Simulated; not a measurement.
# SrO: convergence and level of theory in optics

Aim: to see which settings the spectrum of SrO depends on, and what each costs. The cell comes from an older database entry, whose edges can differ from later determinations, mostly by under a per cent.

Program: an electronic-structure code. Level of theory: DFT, PBE, plane-wave PAW, default files, scalar-relativistic, independent-particle optical response without local fields. Results are calculated unless marked as measured.

The database entry behind the starting cell differs from later determinations by our own check (about 0.5 % short), so it need not match the best structure at ambient conditions.

In doubt: masses and optical values from hybrid runs of this build are listed as unsure, which bears on optical spectra.

## (1) The starting structure

The structure is cubic, space group Fm-3m (No. 225). Conventional cell: a = 5.133 Å, b = 5.133 Å, c = 5.133 Å, α = 90.00°, β = 90.00°, γ = 90.00°. Sr has 6 O at 2.57 Å nearest. Nearest to O lie 6 Sr at 2.57 Å. Farther neighbours and most contacts between anions are not listed.

Structure file:

```cif
data_structure
_symmetry_space_group_name_H-M 'Fm-3m'
_symmetry_Int_Tables_number 225
_cell_length_a 5.1326
_cell_length_b 5.1326
_cell_length_c 5.1326
_cell_angle_alpha 90.000
_cell_angle_beta 90.000
_cell_angle_gamma 90.000
_cell_volume 135.21
loop_
_atom_site_label
_atom_site_type_symbol
_atom_site_symmetry_multiplicity
_atom_site_Wyckoff_symbol
_atom_site_fract_x
_atom_site_fract_y
_atom_site_fract_z
_atom_site_occupancy
Sr1 Sr 4 b 0.50000 0.00000 0.00000 1
O1 O 4 a 0.00000 0.00000 0.00000 1
```

## (2) Spectrum

With the density converged, the vertical transitions are summed over the zone.

Contents of input.yaml:

```yaml
crystal:
  lattice:
    - [0.0, 2.5663, 2.5663]
    - [2.5663, 0.0, 2.5663]
    - [2.5663, 2.5663, 0.0]
  atoms:
    - { symbol: Sr, position: [0.5, 0.5, 0.5] }
    - { symbol: O, position: [0.0, 0.0, 0.0] }
kpoints:
  mp_grid: { grid: [8, 8, 8] }
scf:
  occupations: { method: fixed }
hamiltonian:
  xc: pbe
  pseudopotentials: { kind: paw }
output:
  optics:
    e_range: [0, 20]
    de: 0.05
    sigma: 0.1
    nscf_kmesh: { grid: [10, 10, 10] }
    bands: { spectra_wanted_up_to: 20 }
```

Started as:

```sh
$ dft run input.yaml --threads 4 --pin off --max-ram 8192MiB --backend cpu --events-out ev --progress --plain --runs-dir out
```

Numbers of over 12 decimals in the logs are rounded to 6 here.

Log:

```text
[...]
Crystal: 2 atoms, lattice volume = 33.803 Å³
Basis set: ecut = 420 eV, 645 PW (Γ)
Bands: 12, of which v1, the nominal top of the filled ones, is band 8 counted from 1 (7 counted from 0)
[...]
Space group: Fm-3m (ITA 225), of the structure as read, at distance tolerance 3.2e-5 Å
k-points: 29 of 512
[...]
preconditioner: auto → none  [insulator: Δε(μ)=3.301 eV  Ē_g=16.216 eV  n_scr=8 (ndim 8)  ℏωp=23.9 eV  f_vac=0.000  ε∞_Penn≈3.2]
[...]
SCF 1 converged in 9 iterations: F = -4114.616259 eV  dr2 = 6.47e-12
[...]
SCF converged after 9 iterations
Free energy (F): -4114.616259 eV
[...]
Fermi energy:    7.997521 eV
[...]
(head of the table of spectra)
# eps_inf(xx yy zz) = 3.946051 3.946051 3.946051
# eps_inf_bands = all
# eps_inf_summed_bands(xx yy zz) = 3.907503 3.907503 3.907503
# eps_inf_completed(xx yy zz) = 3.946051 3.946051 3.946051
# k_sum = mesh_cells
# eps2_relative_error = 0.0008
# eps_inf_relative_error = 0.0039
# f_sum_n_eff(xx yy zz) = 12.232305 12.232305 12.232305 of n_electrons = 16.000000
# f_sum_n_eff_momentum_only(xx yy zz) = 13.080159 13.080159 13.080159
# n_bands = 27
# n_bands_set_by = photon_energy
# valid_up_to_ev = 29.712807
# evaluated_top_ev = 68.450000
# all_electron_strengths = true
# band_completion = completed
# lanczos_steps = 6
# wanted_up_to_ev = 20.000000
# change_inside_cells = 0.0002 (estimated)
```

Run time: 3.1 s. Hardware: 4 threads of Intel Xeon Platinum 8488C (Sapphire Rapids), shared host; peak memory 0.62 GiB.

This step gave:

- electronic dielectric constant ε∞, mean over x, y and z (by symmetry where fewer were run): 3.946
- absorption onset, first axis (α over 10⁴ cm⁻¹, or the direct gap if that lies higher): 3.384 eV
- main peak of Im epsilon, first axis: 9.348 eV
- centre of weight of the strongest loss peak in the window: 12.25 eV
- photocurrent from vertical transitions in a film 500 nm thick on a perfect mirror (two passes), AM1.5G, no front reflection, all carriers collected: 0.6207 mA/cm²
- least direct gap on the mesh: 3.384 eV
- bands summed: 27
- spectra valid up to: 29.71 eV
- program's estimate of the k-sum error in Im epsilon: 0.08 %
- electrons in the f-sum: 12.23

The Im ε, any direction has structure finer than the step of the table below, so its rows give means over 0.5 eV, whole bins alone (the curve runs from 0 to 20 eV). Peaks (eV: height): 7.45: 3.98, 9.35: 6.32, 13.40: 2.28, 19.10: 1.91.

Table of Im ε, any direction by photon energy; means over each step:

photon energy (eV), Im ε, any direction and a bar:
```
      3.0       0.00 
      3.5       0.54 ###
      4.0       1.28 #######
      4.5       1.86 ##########
      5.0       2.17 ############
      5.5       2.44 #############
      6.0       2.79 ###############
      6.5       2.89 ################
      7.0       3.21 #################
      7.5       3.83 #####################
      8.0       3.82 #####################
      8.5       2.95 ################
      9.0       3.70 ####################
      9.5       5.52 ##############################
     10.0       3.68 ####################
     10.5       3.35 ##################
     11.0       2.46 #############
     11.5       1.77 ##########
     12.0       1.19 ######
     12.5       0.68 ####
     13.0       0.54 ###
     13.5       1.89 ##########
     14.0       1.37 #######
     14.5       1.26 #######
     15.0       0.75 ####
     15.5       0.45 ##
     16.0       0.36 ##
     16.5       0.51 ###
     17.0       1.09 ######
     17.5       0.95 #####
     18.0       1.37 #######
     18.5       1.63 #########
     19.0       1.87 ##########
     19.5       1.71 #########
```

## (3) Base functional on a coarse mesh, 8×8×8

A hybrid is affordable only on a coarse mesh and without interpolation, so the base functional is run as a yardstick in that way too.

input.yaml, the sections that differ from step 2:

```yaml
kpoints:
  mp_grid: { grid: [6, 6, 6] }
scf:
  occupations: { method: fixed }
  n_extra_bands: 12
output:
  optics:
    e_range: [0, 12]
    de: 0.05
    sigma: 0.2
    nscf_kmesh: { grid: [8, 8, 8] }
    kdotp_interpolation: "off"
    bands: scf
# crystal, hamiltonian: as in step 2
```

Log:

```text
[...]
Crystal: 2 atoms, lattice volume = 33.803 Å³
Basis set: ecut = 420 eV, 645 PW (Γ)
Bands: 20, of which v1, the nominal top of the filled ones, is band 8 counted from 1 (7 counted from 0)
[...]
k-points: 16 of 216
[...]
SCF 1 converged in 10 iterations: F = -4114.616119 eV  dr2 = 1.25e-13
[...]
SCF converged after 10 iterations
Free energy (F): -4114.616119 eV
[...]
Fermi energy:    7.997808 eV
[...]
(head of the table of spectra)
# eps_inf(xx yy zz) = 3.872445 3.872445 3.872445
# eps_inf_bands = summed_by_request
# eps_inf_summed_bands(xx yy zz) = 3.872445 3.872445 3.872445
# k_sum = mesh_points (output.optics.kdotp_interpolation: off)
# eps_inf_relative_error = 0.0007
# f_sum_n_eff(xx yy zz) = 11.331377 11.331377 11.331377 of n_electrons = 16.000000
# f_sum_n_eff_momentum_only(xx yy zz) = 12.342370 12.342370 12.342370
# n_bands = 20
# valid_up_to_ev = 21.348411
# evaluated_top_ev = 58.500000
# all_electron_strengths = true
```

Elapsed: 0.86 s, on 4 threads; peak memory 0.32 GiB; 2.3 s of CPU time.

Numbers from this step:

```
electronic dielectric constant ε∞, mean over x, y and z (by symmetry where fewer were run) : 3.872
bands summed                                                                               : 20
spectra valid up to                                                                        : 21.35 eV
electrons in the f-sum                                                                     : 11.33
```

The sum runs over mesh points 0.27 Å⁻¹ apart with no interpolation, so peaks are partly noise of the mesh and static values carry its error.

The runs together. Im ε against photon energy; read off at these points:

```tsv
photon energy (eV)	base run	base functional on a coarse mesh, 8×8×8
2.50	0	0
3.00	0	0.00899
3.50	0.611	0.466
4.00	1.23	1.72
4.50	1.87	1.58
5.00	2.17	2.37
5.50	2.44	2.40
6.00	2.85	2.60
6.50	2.89	1.81
7.00	3.19	3.25
7.30	3.63	4.82
7.50	3.98	3.78
8.00	3.96	2.88
8.50	2.82	3.59
9.00	3.20	2.92
9.35	6.32	7.28
9.40	6.26	7.35
9.50	5.79	6.37
10.00	3.56	3.10
10.50	3.46	3.86
11.00	2.51	2.47
11.50	1.83	1.34
12.00	1.20	0.986
12.50	0.664	-
13.00	0.415	-
13.40	2.28	-
13.50	2.16	-
14.00	1.26	-
14.50	1.23	-
15.00	0.730	-
15.50	0.441	-
16.00	0.360	-
16.50	0.428	-
17.00	1.20	-
17.50	0.779	-
18.00	1.36	-
18.50	1.63	-
19.00	1.90	-
19.10	1.91	-
19.50	1.75	-
20.00	1.60	-
```

ε∞ goes from 3.95 to 3.87 and the least direct gap stays at 3.38 eV, in 27 % of the base run's time. The lines are 0.2 eV wide here and 0.1 eV there, which moves peaks by itself. This run lacks the estimate for the higher bands; the summed bands alone gave 3.91 in the other.

## (4) Hybrid HSE06

A hybrid functional mixes in exact exchange, which opens the gap towards quasiparticle values at a higher cost.

This step: DFT, HSE06, plane-wave PAW, default files, scalar-relativistic, independent-particle optical response without local fields.

Edit input.yaml of step 3 so:

```diff
@@ -14,3 +14,3 @@
 hamiltonian:
-  xc: pbe
+  xc: hse06
   pseudopotentials: { kind: paw }
@@ -22,3 +22,2 @@
     nscf_kmesh: { grid: [8, 8, 8] }
-    kdotp_interpolation: "off"
     bands: scf
```

Log:

```text
[...]
Crystal: 2 atoms, lattice volume = 33.803 Å³
Basis set: ecut = 420 eV, 645 PW (Γ)
Bands: 20, of which v1, the nominal top of the filled ones, is band 8 counted from 1 (7 counted from 0)
[...]
k-points: 16 of 216
[...]
SCF 3 converged in 6 iterations: F = -4116.973931 eV  dr2 = 2.03e-12
[...]
SCF 4 converged in 2 iterations: F = -4116.973931 eV  dr2 = 4.63e-12
[...]
Free energy (F): -4116.973931 eV
[...]
Fermi energy:    6.925289 eV
[...]
(head of the table of spectra)
# eps_inf(xx yy zz) = 3.170645 3.170645 3.170645
# eps_inf_bands = summed_by_request
# eps_inf_summed_bands(xx yy zz) = 3.170645 3.170645 3.170645
# k_sum = mesh_points (a hybrid's exchange is known at the k-points alone)
# f_sum_n_eff(xx yy zz) = 12.486812 12.486812 12.486812 of n_electrons = 16.000000
# f_sum_n_eff_momentum_only(xx yy zz) = 10.981376 10.981376 10.981376
# n_bands = 20
# valid_up_to_ev = 19.599409
# evaluated_top_ev = 62.650000
# all_electron_strengths = true
```

It took 3 min on 4 threads; peak memory 0.96 GiB.

This step gave:

* electronic dielectric constant ε∞, mean over x, y and z (by symmetry where fewer were run): 3.171
* least direct gap on the mesh: 4.875 eV
* spectra valid up to: 19.60 eV
* electrons in the f-sum: 12.49

The sum runs over mesh points 0.27 Å⁻¹ apart with no interpolation, so peaks are partly noise of the mesh and static values carry its error.

The Im ε has structure finer than the step of the table below, so its rows give means over 0.5 eV, whole bins alone (the curve runs from 0 to 12 eV). Peaks (eV: height): yardstick 4.80: 3.15, 5.65: 3.47, 6.20: 4.36, 7.30: 4.82, 8.35: 4.06, 9.40: 7.35, 10.40: 3.99; hybrid HSE06 6.35: 2.67, 7.25: 2.90, 7.80: 3.44, 8.95: 4.05, 10.10: 3.65, 11.20: 6.65.

The runs together. Table of Im ε by photon energy; means over each step:

```tsv
photon energy (eV)	yardstick	hybrid HSE06
2.5	0	0
3.0	0.0445	0
3.5	0.499	0
4.0	1.39	0
4.5	1.76	0.0326
5.0	2.23	0.334
5.5	2.37	1.03
6.0	3.09	1.27
6.5	2.36	1.89
7.0	3.44	1.62
7.5	4.04	2.45
8.0	3.25	2.33
8.5	3.46	2.32
9.0	3.40	3.59
9.5	5.87	2.91
10.0	3.25	3.13
10.5	3.65	2.31
11.0	2.58	4.21
11.5	1.60	4.06
```

Against “base functional on a coarse mesh, 8×8×8”: ε∞ goes from 3.87 to 3.17 and the least direct gap goes from 3.38 to 4.88 eV, at 207 times that run's time.

## (5) Functional LDA

Another local or semilocal functional on the same cell shows how much of the result is the choice of functional.

This step: DFT, LDA, plane-wave PAW, default files, scalar-relativistic, independent-particle optical response without local fields.

Contents of input.yaml:

```yaml
crystal:
  lattice:
    - [0.0, 2.5663, 2.5663]
    - [2.5663, 0.0, 2.5663]
    - [2.5663, 2.5663, 0.0]
  atoms:
    - { symbol: Sr, position: [0.5, 0.5, 0.5] }
    - { symbol: O, position: [0.0, 0.0, 0.0] }
kpoints:
  mp_grid: { grid: [8, 8, 8] }
scf:
  occupations: { method: fixed }
hamiltonian:
  xc: lda
  pseudopotentials: { kind: paw }
output:
  optics:
    e_range: [0, 20]
    de: 0.05
    sigma: 0.1
    nscf_kmesh: { grid: [10, 10, 10] }
    bands: { spectra_wanted_up_to: 20 }
```

Log:

```text
[...]
Crystal: 2 atoms, lattice volume = 33.803 Å³
Basis set: ecut = 420 eV, 645 PW (Γ)
Bands: 12, of which v1, the nominal top of the filled ones, is band 8 counted from 1 (7 counted from 0)
[...]
k-points: 29 of 512
[...]
SCF 1 converged in 8 iterations: F = -4002.812519 eV  dr2 = 5.60e-13
[...]
SCF converged after 8 iterations
Free energy (F): -4002.812519 eV
[...]
Fermi energy:    7.578661 eV
[...]
(head of the table of spectra)
# eps_inf(xx yy zz) = 4.075203 4.075203 4.075203
# eps_inf_bands = all
# eps_inf_summed_bands(xx yy zz) = 4.036884 4.036884 4.036884
# eps_inf_completed(xx yy zz) = 4.075203 4.075203 4.075203
# k_sum = mesh_cells
# eps2_relative_error = 0.0007
# eps_inf_relative_error = 0.0039
# f_sum_n_eff(xx yy zz) = 12.228304 12.228304 12.228304 of n_electrons = 16.000000
# f_sum_n_eff_momentum_only(xx yy zz) = 13.127016 13.127016 13.127016
# n_bands = 27
# n_bands_set_by = photon_energy
# valid_up_to_ev = 29.504813
# evaluated_top_ev = 68.100000
# all_electron_strengths = true
# band_completion = completed
# lanczos_steps = 6
# wanted_up_to_ev = 20.000000
# change_inside_cells = 0.0002 (estimated)
```

Run time: 3 s. Hardware: 4 threads; peak memory 0.61 GiB; 10 s of CPU time.

This step gave:

| Item | Value |
| --- | --- |
| electronic dielectric constant ε∞, mean over x, y and z (by symmetry where fewer were run) | 4.075 |
| absorption onset, first axis (α over 10⁴ cm⁻¹, or the direct gap if that lies higher) | 3.225 eV |
| main peak of Im epsilon, first axis | 9.319 eV |
| centre of weight of the strongest loss peak in the window | 12.14 eV |
| photocurrent from vertical transitions in a film 500 nm thick on a perfect mirror (two passes), AM1.5G, no front reflection, all carriers collected | 0.9798 mA/cm² |
| least direct gap on the mesh | 3.225 eV |
| bands summed | 27 |
| spectra valid up to | 29.50 eV |
| program's estimate of the k-sum error in Im epsilon | 0.07 % |
| electrons in the f-sum | 12.23 |

The Im ε has structure finer than the step of the table below, so its rows give means over 0.5 eV, whole bins alone (the curve runs from 0 to 20 eV). Peaks (eV: height): base run 7.45: 3.98, 9.35: 6.32, 13.40: 2.28, 19.10: 1.91; functional LDA 7.35: 4.06, 9.30: 6.32, 13.15: 2.34, 18.60: 2.05.

The runs together. Table of Im ε by photon energy; means over each step:

```tsv
photon energy (eV)	base run	functional LDA
2.5	0	0
3.0	5.6e-4	0.0374
3.5	0.545	0.900
4.0	1.28	1.59
4.5	1.86	2.07
5.0	2.17	2.35
5.5	2.44	2.63
6.0	2.79	2.93
6.5	2.89	3.04
7.0	3.21	3.45
7.5	3.83	3.90
8.0	3.82	3.74
8.5	2.95	2.71
9.0	3.70	3.74
9.5	5.52	5.46
10.0	3.68	3.63
10.5	3.35	3.28
11.0	2.46	2.46
11.5	1.77	1.85
12.0	1.19	1.23
12.5	0.675	0.724
13.0	0.539	1.47
13.5	1.89	1.69
14.0	1.37	1.39
14.5	1.26	1.11
15.0	0.752	0.617
15.5	0.451	0.395
16.0	0.364	0.346
16.5	0.507	0.753
17.0	1.09	1.01
17.5	0.946	1.39
18.0	1.37	1.54
18.5	1.63	1.91
19.0	1.87	1.78
19.5	1.71	1.61
```

ε∞ goes from 3.95 to 4.08, the least direct gap goes from 3.38 to 3.23 eV, the onset goes from 3.38 to 3.23 eV and the main peak goes from 9.35 to 9.32 eV, at about the same cost.

(Continued in part 2 of 2.)

[Logs are printed without paths, hosts, clocks, repeated set-up lines and the standing remarks that a program may print on its own settings, such as how far it seeks lower states.]

[Hosts, paths, dates, database ids (printed as entryN), source tags and the programs' standing remarks are cut or masked in the printed files.]
